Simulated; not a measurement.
# Bands by layer and vacuum level of bilayer T-CdI2, part 2 of 3

Wanted: the bands by layer, the work function or ionisation potential, and valence spectra of bilayer T-CdI2. Spin–orbit coupling is left out of the bands unless a step names it.

DFT, PBEsol, plane-wave PAW, default files, scalar-relativistic (the session's first sound run).

So far, gap on the k-mesh (eV): step 3 (relaxing the atoms) 2.29.

## Step 4: Layer-resolved bands, DOS and potential

The main run: bands along the zone's path, each state's share in the top and middle regions, the DOS and the planar potential.

input.yaml

```yaml
crystal:
  lattice:
    - [4.1562338885, 3.0e-10, 0.0]
    - [-2.0781169445, 3.5994041314, 0.0]
    - [0.0, 0.0, 25.7978723201]
  atoms:
    - { symbol: I, position: [0.0, 0.0, 0.6937907874] }
    - { symbol: Cd, position: [0.3333333333, 0.6666666667, 0.6271841823] }
    - { symbol: I, position: [0.6666666667, 0.3333333333, 0.5607827872] }
    - { symbol: I, position: [0.0, 0.0, 0.4392172128] }
    - { symbol: Cd, position: [0.3333333333, 0.6666666667, 0.3728158177] }
    - { symbol: I, position: [0.6666666667, 0.3333333333, 0.3062092126] }
kpoints:
  mp_grid: { grid: [6, 6, 1] }
scf:
  occupations: { method: fermi_dirac, width: 0.02 }
  n_extra_bands: 12
hamiltonian:
  xc: pbesol
  pseudopotentials: { kind: paw }
output:
  forces: true
  write_potential: true
  volumetric_format: []
  efg: { contact_densities: true }
  dos:
    projected: true
    de: 0.05
    e_range: [-30, 12]
    method: { smearing: { sigma: 0.12, scheme: gaussian } }
  eigenstates:
    kpoints:
      - [0.33333333, 0.33333333, 0.0]
      - [0.31666667, 0.31666667, 0.0]
      - [0.3, 0.3, 0.0]
      - [0.28333333, 0.28333333, 0.0]
      - [0.26666667, 0.26666667, 0.0]
      - [0.25, 0.25, 0.0]
      # [... 40 more points ...]
      - [0.36666667, 0.26666667, 0.0]
      - [0.35, 0.3, 0.0]
    e_range: [-8.0, 6.0]
    unfold:
      supercell_matrix: [[1, 0, 0], [0, 1, 0], [0, 0, 1]]
      layers:
        axis: 3
        edges: [0.151158, 0.406016, 0.406116, 0.593883, 0.593983, 0.848842]
```

Command:

```bash
dft run input.yaml --threads 2 --pin off --max-ram 6144MiB --backend cpu --events-out ev --progress --plain --runs-dir out
```

Numbers of over 12 decimals in the logs are rounded to 6 here.

Output:

```text
[...]
Cd, I: output.efg is read without spin–orbit coupling, which moves field gradients at and beside such atoms by some per cent and up to a factor of two; PAW files take it under magnetization.noncollinear and magnetization.spin_orbit
[...]
Crystal: 6 atoms, lattice volume = 385.935 Å³
Basis set: ecut = 420 eV, 7437 PW (Γ), exchange–correlation on 60×60×360 points (8 copies of the dense FFT grid, shifted against one another)
Bands: 66, of which v1, the nominal top of the filled ones, is band 54 counted from 1 (53 counted from 0)
Symmetry: 12 space group operations
[...]
k-points: 7 of 36
[...]
SCF iter   1: F=—  HF=-46100.579995 eV  |F-HF|=—  |Δ(HF+E_count)|=         —  Δρ=2.45e-3  dr2=2.43e-2  ethr=1.77e-3  ⟨swp⟩=12.9  Hψ=2411  notcnv=0  defer=4
[...]
SCF iter   8: F=-46100.573967 eV  HF=-46100.573967 eV  |F-HF|=5.46e-9  |Δ(HF+E_count)|=   3.04e-7  Δρ=1.25e-6  dr2=9.88e-9  ethr=9.26e-11  ⟨swp⟩=20.1  Hψ=3806  notcnv=0
SCF 1 converged in 8 iterations: F = -46100.573967 eV  dr2 = 9.88e-9
[...]
NSCF: frozen V_eff on 48 k-points
SCF converged after 8 iterations
Free energy (F): -46100.573967 eV
[...]
Internal energy: -46100.573967 eV  (E = F + TS)
E sigma→0 (E₀):  -46100.573967 eV
Fermi energy:    1.873073 eV
[...]
--- Forces (eV/Å), atoms counted from 1 ---
  atom   1  I      0.00000000    -0.00000000     0.07818031
  atom   2  Cd     0.00000000     0.00000000     0.04201086
  atom   3  I     -0.00000000     0.00000000     0.03240770
  atom   4  I      0.00000000    -0.00000000    -0.03240770
  atom   5  Cd    -0.00000000    -0.00000000    -0.04201086
  atom   6  I     -0.00000000     0.00000000    -0.07818031
  max |Σ_I F_I| component: 1.39e-17 eV/Å
--- PAW observables at the nuclei: V_zz in 10²¹ V/m², potentials from the cell's mean, atoms counted from 1 ---
  atom   1  I  V_zz =    -3.561730   η = 0.0000   by run symmetry: allowed
            electrostatic potential = -8881.782217 V   contact ρ = 1601687.412243 e/Å³
  atom   2  Cd V_zz =    -0.297875   η = 0.0000   by run symmetry: allowed
            electrostatic potential = -7697.534135 V   contact ρ = 1034364.271349 e/Å³
  atom   3  I  V_zz =    -3.254918   η = 0.0000   by run symmetry: allowed
            electrostatic potential = -8881.737065 V   contact ρ = 1601690.238607 e/Å³
  atom   4  I  V_zz =    -3.254918   η = 0.0000   by run symmetry: allowed
            electrostatic potential = -8881.737065 V   contact ρ = 1601690.238607 e/Å³
  atom   5  Cd V_zz =    -0.297875   η = 0.0000   by run symmetry: allowed
            electrostatic potential = -7697.534135 V   contact ρ = 1034364.271349 e/Å³
  atom   6  I  V_zz =    -3.561730   η = 0.0000   by run symmetry: allowed
            electrostatic potential = -8881.782217 V   contact ρ = 1601687.412243 e/Å³
--- Band table (eV; the first three rows and the last of 7) ---
  k-point 0: bands = [... 50 lower, 0.6170, 0.6170, 0.7239, 0.7239, 3.4508, 4.1566, 5.0729, 5.1154, ... 8 higher]
  k-point 1: bands = [... 50 lower, 0.0372, 0.4156, 0.5438, 0.7102, 4.0873, 4.3070, 5.7408, 5.9038, ... 8 higher]
  k-point 2: bands = [... 50 lower, -0.1356, 0.3156, 0.3562, 0.5917, 3.3647, 3.7432, 5.6950, 5.7861, ... 8 higher]
  k-point 6: bands = [... 50 lower, -0.3758, -0.3758, 0.2336, 0.2336, 3.4398, 4.0394, 6.3100, 6.3100, ... 8 higher]
```

It took 35 s on 2 threads of Arm Neoverse V1, shared host; peak memory 1 GiB; 70 s of CPU time.

This step gave:

```yaml
free_energy: -46100.5740 eV
zero_of_energy: valence-band maximum
share_of_occupied_states_in_no_projected_shell: 0.01 of the occupied states in the window
```

A(k,E), total over k along the path and E. Zero: valence-band maximum.

Values in eV⁻¹, 12 rows by 16 columns, each cell a mean:
```
1.94 2.13 3.04 3.75 3.47 3.71 4.20 3.99 3.73 3.90 3.49 3.23 3.10 3.58 3.18 1.96
1.36 1.34 1.48 1.83 2.65 2.49 1.43 1.92 2.47 1.83 1.77 1.93 2.06 2.00 1.42 1.37
0.33 0.32 0.40 0.66 0.98 1.17 1.72 1.46 0.98 0.72 0.45 0.49 0.56 0.35 0.27 0.32
1.35 1.40 1.39 1.17 0.94 1.16 1.34 1.26 1.07 1.23 1.41 1.14 0.93 1.25 1.43 1.35
0.23 0.20 0.18 0.17 0.19 0.24 0.32 0.28 0.21 0.21 0.32 0.65 0.87 0.52 0.26 0.24
0.23 0.25 0.28 0.36 0.48 0.72 1.03 0.88 0.64 0.51 0.43 0.39 0.37 0.31 0.25 0.23
2.03 2.16 2.40 3.22 3.98 5.50 5.99 5.89 4.66 3.32 2.98 2.95 2.93 2.82 2.33 2.03
1.96 2.54 3.09 3.22 3.55 2.04 1.26 1.50 2.87 3.55 3.05 2.83 2.87 2.83 2.48 1.97
3.97 3.27 2.61 1.76 0.66 0.44 0.42 0.43 0.52 1.23 1.94 1.75 1.47 1.77 2.93 3.95
1.75 1.75 1.66 1.54 1.44 1.37 1.34 1.35 1.41 1.50 1.66 2.00 2.15 2.10 1.90 1.75
0.33 0.31 0.24 0.18 0.16 0.17 0.18 0.17 0.16 0.17 0.23 0.38 0.51 0.47 0.38 0.34
0.08 0.08 0.07 0.06 0.06 0.05 0.05 0.05 0.05 0.06 0.07 0.08 0.08 0.08 0.08 0.08
```
Columns: k along the path (Å⁻¹) from 0 to 2.38; rows upwards: E (eV) from -6.55 to 6.85.

A(k,E), top over k along the path and E. Zero: valence-band maximum.

Values in eV⁻¹, 12 rows by 16 columns, each cell a mean:
```
0.71 0.76 1.00 1.19 1.09 1.19 1.38 1.30 1.21 1.30 1.22 1.15 1.10 1.25 1.05 0.72
0.49 0.48 0.53 0.66 0.91 0.82 0.45 0.62 0.82 0.60 0.56 0.60 0.64 0.63 0.49 0.49
0.11 0.11 0.14 0.23 0.33 0.38 0.53 0.46 0.33 0.25 0.15 0.15 0.17 0.11 0.09 0.11
0.46 0.48 0.48 0.40 0.32 0.39 0.46 0.43 0.36 0.42 0.49 0.40 0.32 0.43 0.49 0.46
0.08 0.07 0.06 0.06 0.06 0.07 0.10 0.09 0.06 0.07 0.11 0.22 0.30 0.18 0.09 0.08
0.07 0.07 0.09 0.11 0.14 0.21 0.30 0.26 0.18 0.15 0.12 0.12 0.11 0.09 0.08 0.07
0.61 0.64 0.69 0.94 1.15 1.59 1.69 1.68 1.35 0.97 0.88 0.89 0.89 0.85 0.70 0.61
0.64 0.81 0.98 1.03 1.08 0.60 0.39 0.45 0.86 1.10 0.94 0.87 0.88 0.88 0.80 0.64
1.20 0.99 0.79 0.49 0.19 0.15 0.14 0.14 0.16 0.35 0.58 0.54 0.45 0.54 0.87 1.19
0.56 0.56 0.53 0.51 0.48 0.46 0.46 0.46 0.47 0.50 0.54 0.63 0.68 0.66 0.60 0.56
0.11 0.10 0.08 0.06 0.05 0.05 0.06 0.05 0.05 0.05 0.07 0.12 0.16 0.15 0.12 0.11
0.03 0.02 0.02 0.02 0.02 0.02 0.02 0.02 0.02 0.02 0.02 0.02 0.03 0.03 0.03 0.03
```
Columns: k along the path (Å⁻¹) from 0 to 2.38; rows upwards: E (eV) from -6.55 to 6.85.

A(k,E), middle over k along the path and E. Zero: valence-band maximum.

Ten even steps from '0' (0.02 eV⁻¹) to '9' (3.04 eV⁻¹), each cell a mean:
```
111235432221112223333322333321
111122332122222221122222334211
111111123310001222211111222111
000000000122112211112222210000
000000000001210000000000000000
000111222211111121100000000000
111111000011111001111100011111
000000000000000000001111110000
000000000000000000000000000000
000000000000000000000000000000
000000000111211110000000000000
112222345679997654444333322211
333334555676667764333333344333
222233345422112444444444322222
233433342100000123322223344332
654333210000000001222111112456
222211111100000011112222222222
222222221111111112222222222222
110000000000000000000111111111
000000000000000000000000000000
000000000000000000000000000000
000000000000000000000000000000
```
Columns: k along the path (Å⁻¹) from 0 to 2.38; rows upwards: E (eV) from -6.55 to 6.85.

Peaks of A(k,E) at the labelled points: for each region the eleven nearest the zero at most, each over 6 % of that point's highest, and the highest may be left out; weight and spread sum the levels within three half widths or 0.3 eV, so near peaks share levels. Peaks of the spectral function, the first 40 of 86 rows:

| point | weight on | E (eV) | A (1/eV) | weight near the peak | rms spread of levels (eV) |
| --- | --- | --- | --- | --- | --- |
| K | total | -4.01 | 3.101 | 2 | 0.065 |
| K | total | -2.85 | 4.557 | 5 | 0.192 |
| K | total | -2.49 | 6.152 | 6 | 0.233 |
| K | total | -1.09 | 3.703 | 2 | 0 |
| K | total | -0.49 | 3.61 | 2 | 0 |
| K | total | 2.73 | 1.816 | 2 | 0.3 |
| K | total | 3.31 | 1.823 | 2 | 0.3 |
| K | total | 5.59 | 3.411 | 2 | 0 |
| K | total | 6.43 | 3.49 | 2 | 0 |
| K | top | -4.01 | 1.017 | 0.659 | 0.065 |
| K | top | -2.49 | 1.999 | 1.797 | 0.218 |
| K | top | -1.09 | 1.264 | 0.699 | 0 |
| K | top | -0.49 | 1.033 | 0.558 | 0 |
| K | top | 2.73 | 0.603 | 0.686 | 0.3 |
| K | top | 3.31 | 0.644 | 0.686 | 0.3 |
| K | top | 5.59 | 1.225 | 0.718 | 0 |
| K | top | 6.43 | 1.316 | 0.765 | 0 |
| K | middle | -4.03 | 1.073 | 0.68 | 0.065 |
| K | middle | -2.87 | 2.033 | 1.938 | 0.194 |
| K | middle | -2.51 | 2.152 | 2.403 | 0.251 |
| K | middle | -1.09 | 1.174 | 0.6 | 0 |
| K | middle | -0.49 | 1.543 | 0.883 | 0 |
| K | middle | 2.73 | 0.609 | 0.627 | 0.299 |
| K | middle | 3.31 | 0.534 | 0.627 | 0.299 |
| K | middle | 5.59 | 0.958 | 0.563 | 0 |
| K | middle | 6.43 | 0.852 | 0.466 | 0 |
| Γ | total | -3.99 | 1.827 | 2 | 0.285 |
| Γ | total | -3.43 | 1.854 | 2 | 0.285 |
| Γ | total | -1.55 | 2.008 | 1 | 0 |
| Γ | total | -0.39 | 8.294 | 9 | 0.212 |
| Γ | total | -0.11 | 7.969 | 9 | 0.212 |
| Γ | total | 2.73 | 1.865 | 1 | 0 |
| Γ | total | 3.43 | 1.955 | 1 | 0 |
| Γ | total | 4.37 | 3.412 | 2 | 0.021 |
| Γ | total | 6.21 | 6.514 | 6 | 0.194 |
| Γ | total | 6.79 | 2.489 | 3 | 0.242 |
| Γ | top | -3.99 | 0.567 | 0.692 | 0.282 |
| Γ | top | -3.43 | 0.699 | 0.692 | 0.282 |
| Γ | top | -1.55 | 0.649 | 0.335 | 0 |
| Γ | top | -0.11 | 2.474 | 2.53 | 0.205 |

The DOS has structure finer than the step of the table below, so its rows give means over 1 eV, whole bins alone (the curve runs from -14.2 to 6.87 eV). Peaks (eV: height): total -11.6: 20.8, -7.5: 54.7, -0.4: 11.8, 6.4: 10.8; I 5p -2.0: 7.47, -1.6: 7.00, -0.8: 9.89, -0.4: 11.3; Cd 4d -7.5: 53.2; I 5s -11.6: 19.8; Cd 5s -12.0: 0.369, -4.0: 2.84, 3.0: 2.47, 3.4: 2.43.

* holds the states left over by the projection beside any projected weight of its own. Table of DOS by E, zero at the valence-band maximum; means over each step; values in states/eV/cell:

| E (eV) | total | I 5p | Cd 4d | I 5s | Cd 5s | Cd 5p* |
| --- | --- | --- | --- | --- | --- | --- |
| -13 | 0.0229 | 1.2e-4 | 0 | 0.0191 | 0.00372 | 0 |
| -12 | 7.21 | 0.0579 | 0.183 | 6.70 | 0.258 | 0.0114 |
| -11 | 0.762 | 0.00404 | 0.0279 | 0.726 | 0.00325 | 0.00151 |
| -10 | 0 | 0 | 0 | 0 | 0 | 0 |
| -9 | 0 | 0 | 0 | 0 | 0 | 0 |
| -8 | 9.63 | 0.230 | 9.33 | 0.0513 | 0.00630 | 0.00969 |
| -7 | 10.4 | 0.164 | 10.0 | 0.147 | 0.00778 | 0.00739 |
| -6 | 0 | 0 | 0 | 0 | 0 | 0 |
| -5 | 0.00112 | 7.0e-4 | 0 | 0 | 3.7e-4 | 0 |
| -4 | 3.84 | 2.35 | 0.0596 | 0.165 | 1.23 | 0.0253 |
| -3 | 2.97 | 2.73 | 0.0339 | 0.0375 | 0.0707 | 0.0930 |
| -2 | 5.74 | 5.41 | 0.0525 | 0.0262 | 0.0515 | 0.199 |
| -1 | 7.37 | 7.03 | 0.141 | 0.0148 | 0.0291 | 0.158 |
| 0 | 4.09 | 3.94 | 0.108 | 0.00196 | 0.00603 | 0.0284 |
| 1 | 0 | 0 | 0 | 0 | 0 | 0 |
| 2 | 0.275 | 0.0940 | 4.7e-4 | 0.00340 | 0.150 | 0.0270 |
| 3 | 3.31 | 1.23 | 0.00312 | 0.0615 | 1.65 | 0.361 |
| 4 | 0.513 | 0.155 | 2.6e-4 | 0.0182 | 0.204 | 0.135 |
| 5 | 2.42 | 0.0726 | 3.1e-4 | 0.00690 | 0.0621 | 2.28 |
| 6 | 7.44 | 0.184 | 0.00148 | 0.00636 | 0.0581 | 7.19 |

This run's widths, added to any smearing of the DOS itself: Gaussian 0.35 eV, Lorentzian 0.05 eV plus 0.05 an eV of depth. Table of intensity by binding energy, zero at the valence-band maximum; values in % of the maximum within 13 eV:

| binding energy (eV) | 21.2 eV | 100 eV | 600 eV | 1486.7 eV | 8047.8 eV |
| --- | --- | --- | --- | --- | --- |
| -1 | 0.705 | 0.281 | 0.168 | 0.225 | 0.761 |
| 0 | 26.6 | 7.55 | 3.22 | 5.47 | 25.5 |
| 1 | 53.2 | 15.3 | 6.16 | 10.7 | 50.7 |
| 2 | 40.4 | 11.4 | 4.55 | 8.05 | 39.3 |
| 3 | 22.8 | 6.66 | 2.84 | 4.84 | 22.9 |
| 4 | 21.4 | 8.42 | 3.62 | 5.94 | 30.1 |
| 5 | 2.15 | 1.51 | 1.25 | 1.37 | 2.70 |
| 6 | 3.43 | 3.27 | 3.16 | 3.21 | 3.83 |
| 7 | 32.5 | 32.6 | 32.5 | 32.6 | 33.2 |
| 8 | 31.5 | 31.4 | 31.3 | 31.4 | 31.9 |
| 9 | 3.15 | 3.40 | 3.18 | 3.27 | 4.60 |
| 10 | 1.14 | 1.88 | 1.37 | 1.57 | 4.82 |
| 11 | - | 5.12 | 2.18 | 3.34 | 21.8 |
| 12 | - | 12.8 | 4.73 | 7.98 | 59.7 |
| 13 | - | 1.82 | 0.782 | 1.20 | 7.88 |
| 14 | - | 0.628 | 0.324 | 0.447 | 2.39 |

Maxima picked by a test of local sharpness, so broad peaks and shoulders can be missing; peaks within 0.45 eV of a curve's cut are left out. Valence peaks, by row:

| photon energy (eV) | binding energy (eV) | height (% of the maximum within 13 eV) | main shell | its share (%) |
| --- | --- | --- | --- | --- |
| 21.2 | 7.501 | 100 | Cd 4d | 96.93 |
| 21.2 | 3.901 | 22.13 | I 5p | 95.86 |
| 21.2 | 2.051 | 40.64 | I 5p | 98.51 |
| 21.2 | 1.551 | 42.52 | I 5p | 98.71 |
| 21.2 | 0.5008 | 65.49 | I 5p | 98 |
| 100 | 11.7 | 17.16 | I 5s | 91.39 |
| 100 | 7.501 | 100 | Cd 4d | 98.49 |
| 100 | 3.951 | 8.7 | I 5p | 64.28 |
| 100 | 0.5008 | 18.37 | I 5p | 92.49 |
| 600 | 11.7 | 6.356 | I 5s | 79.34 |
| 600 | 7.501 | 100 | Cd 4d | 99.47 |
| 600 | 0.5008 | 7.759 | I 5p | 83.01 |
| 1487 | 11.7 | 10.66 | I 5s | 87.03 |
| 1487 | 7.501 | 100 | Cd 4d | 99.02 |
| 1487 | 3.951 | 6.121 | I 5p | 64.85 |
| 1487 | 0.5008 | 13.36 | I 5p | 89.93 |
| 8048 | 11.7 | 79.17 | I 5s | 97.15 |
| 8048 | 7.501 | 100 | Cd 4d | 93.68 |
| 8048 | 3.901 | 31.27 | I 5p | 64.82 |
| 8048 | 2.051 | 39.47 | I 5p | 96.37 |
| 8048 | 1.551 | 41.07 | I 5p | 96.82 |
| 8048 | 0.5008 | 63.01 | I 5p | 97.29 |

From the valence-band maximum. Planar mean, electrostatic potential against z:

| z (Å) | planar mean, electrostatic potential (eV) |
| --- | --- |
| 0.0 | 6.14 |
| 0.5 | 6.14 |
| 1.0 | 6.14 |
| 1.5 | 6.14 |
| 2.0 | 6.14 |
| 2.5 | 6.14 |
| 3.0 | 6.14 |
| 3.5 | 6.14 |
| 4.0 | 6.14 |
| 4.5 | 6.13 |
| 5.0 | 6.13 |
| 5.5 | 6.09 |
| 6.0 | 5.95 |
| 6.5 | 5.28 |
| 7.0 | 2.39 |
| 7.5 | -0.372 |
| 8.0 | -0.378 |
| 8.5 | -1.58 |
| 9.0 | -1.57 |
| 9.5 | -2.89 |
| 10.0 | -2.24 |
| 10.5 | -1.57 |
| 11.0 | -1.14 |
| 11.5 | -0.280 |
| 12.0 | 0.448 |
| 12.5 | 4.29 |
| 13.0 | 5.08 |
| 13.5 | 2.92 |
| 14.0 | -0.348 |
| 14.5 | -0.302 |
| 15.0 | -1.59 |
| 15.5 | -1.55 |
| 16.0 | -2.79 |
| 16.5 | -2.41 |
| 17.0 | -1.47 |
| 17.5 | -1.30 |
| 18.0 | -0.199 |
| 18.5 | 0.0964 |
| 19.0 | 4.02 |
| 19.5 | 5.68 |
| 20.0 | 6.03 |
| 20.5 | 6.11 |
| 21.0 | 6.13 |
| 21.5 | 6.13 |
| 22.0 | 6.14 |
| 22.5 | 6.14 |
| 23.0 | 6.14 |
| 23.5 | 6.14 |
| 24.0 | 6.14 |
| 24.5 | 6.14 |
| 25.0 | 6.14 |
| 25.5 | 6.14 |

Sums over each group's atoms; left-over states aren't shared out by site. Site centres, by row:

| group | element | shell | occupied states | centre of occupied part (eV) | centre up to the window's top (eV) |
| --- | --- | --- | --- | --- | --- |
| layer 1 | I | 5s | 1.973 | -11.35 | -11.17 |
| layer 1 | I | 5p | 5.483 | -1.753 | -1.339 |
| layer 2 | Cd | 5s | 0.8347 | -5.104 | -0.4294 |
| layer 2 | Cd | 4d | 9.991 | -7.421 | -7.417 |
| layer 3 | I | 5s | 1.973 | -11.39 | -11.21 |
| layer 3 | I | 5p | 5.477 | -1.842 | -1.429 |
| other layers | I | 5s | 3.946 | -11.37 | -11.19 |
| other layers | I | 5p | 10.96 | -1.798 | -1.384 |
| other layers | Cd | 5s | 0.8347 | -5.104 | -0.4294 |
| other layers | Cd | 4d | 9.991 | -7.421 | -7.417 |

The spectra weight each projected shell by its atomic cross section (Dirac–Hartree–Slater) and angular factor, for unpolarised light with the analyser at 45° from the beam. Broadening, on top of any smearing of the DOS itself: a Gaussian of 0.35 eV and a Lorentzian of 0.05 eV plus 0.05 times the binding energy (full widths), Fermi edge at 300 K. Each atom is damped by exp[−depth/(λ cos θ)], θ = 0° from the normal, λ from the universal curve. Curves are cut 10 eV under the photon energy, above any shell that the free atom's threshold puts out of reach, or at the lower edge of the window: 10.6 eV at 21.2 eV, 14.3 eV at 100 eV, 14.3 eV at 600 eV, 14.3 eV at 1486.7 eV and 14.3 eV at 8047.8 eV. A star in tables and legends marks shells that hold the states left over by the projection (1.0 % of the filled ones), a stand-in for orbitals that the files don't project on. Dipole terms alone, which is rough above 3 keV; no background, satellites or final-state effects.

How the area divides among the shells (%):

| shell | 21.2 eV | 100 eV | 600 eV | 1486.7 eV | 8047.8 eV |
| --- | --- | --- | --- | --- | --- |
| I 5s | 0.0 | 13.3 | 5.8 | 9.1 | 29.8 |
| I 5p | 62.5 | 26.0 | 13.1 | 21.0 | 42.0 |
| Cd 5s | 0.0 | 1.1 | 0.5 | 0.7 | 2.3 |
| Cd 4d | 37.3 | 59.4 | 80.6 | 69.1 | 25.7 |

Regions along c: top from 15.3 to 21.9 Å, middle from 10.5 to 15.3 Å.

States with weight above 0.08 nearest the zero at K of the zone, within the window kept, -4.2 to 7.0 eV (levels that the program groups as degenerate share a row):

| E (eV) | weight, total | weight, top | weight, middle |
| --- | --- | --- | --- |
| -4.09 | 1.00 | 0.30 | 0.39 |
| -3.96 | 1.00 | 0.35 | 0.29 |
| -2.89 | 2.00 | 0.50 | 0.99 |
| -2.53 | 1.00 | 0.29 | 0.41 |
| -2.48 | 2.00 | 0.73 | 0.53 |
| -2.24 | 1.00 | 0.27 | 0.47 |
| -1.10 | 2.00 | 0.70 | 0.60 |
| -0.49 | 2.00 | 0.56 | 0.88 |
| 2.72 | 1.00 | 0.33 | 0.34 |
| 3.31 | 1.00 | 0.36 | 0.29 |

States with weight above 0.08 nearest the zero at Γ of the zone, within the window kept, -4.2 to 7.0 eV (levels that the program groups as degenerate share a row):

| E (eV) | weight, total | weight, top | weight, middle |
| --- | --- | --- | --- |
| -3.99 | 1.00 | 0.30 | 0.40 |
| -3.42 | 1.00 | 0.39 | 0.22 |
| -1.55 | 1.00 | 0.34 | 0.33 |
| -0.59 | 1.00 | 0.30 | 0.40 |
| -0.48 | 2.00 | 0.33 | 1.34 |
| -0.35 | 2.00 | 0.62 | 0.76 |
| -0.11 | 2.00 | 0.78 | 0.44 |
| 0.00 | 2.00 | 0.50 | 0.99 |
| 2.73 | 1.00 | 0.34 | 0.33 |
| 3.43 | 1.00 | 0.37 | 0.26 |

States with weight above 0.08 nearest the zero at M of the zone, within the window kept, -4.2 to 7.0 eV (levels that the program groups as degenerate share a row):

| E (eV) | weight, total | weight, top | weight, middle |
| --- | --- | --- | --- |
| -2.14 | 1.00 | 0.30 | 0.39 |
| -1.64 | 1.00 | 0.24 | 0.52 |
| -1.57 | 1.00 | 0.35 | 0.30 |
| -1.46 | 1.00 | 0.32 | 0.35 |
| -0.77 | 1.00 | 0.30 | 0.40 |
| -0.56 | 1.00 | 0.33 | 0.34 |
| -0.46 | 1.00 | 0.32 | 0.36 |
| -0.20 | 1.00 | 0.25 | 0.49 |
| 2.29 | 1.00 | 0.34 | 0.31 |
| 2.51 | 1.00 | 0.36 | 0.28 |

The largest force component on a free atom is 0.078 eV/Å. The relaxation held a dispersion term that this run leaves out, so the two needn't agree; the term doesn't enter the levels.

(Part 2 of 3 ends here.)

[Logs are printed without paths, hosts, clocks, repeated set-up lines and the standing remarks that a program may print on its own settings, such as how far it seeks lower states.]

[Hosts, paths, dates, database ids (printed as entryN), source tags and the programs' standing remarks are cut or masked in the printed files.]

[Maps of the electrostatic potential energy from the program leave out the sawtooth potential of an applied field or a dipole correction, so their vacuum need not be flat; work functions include it.]
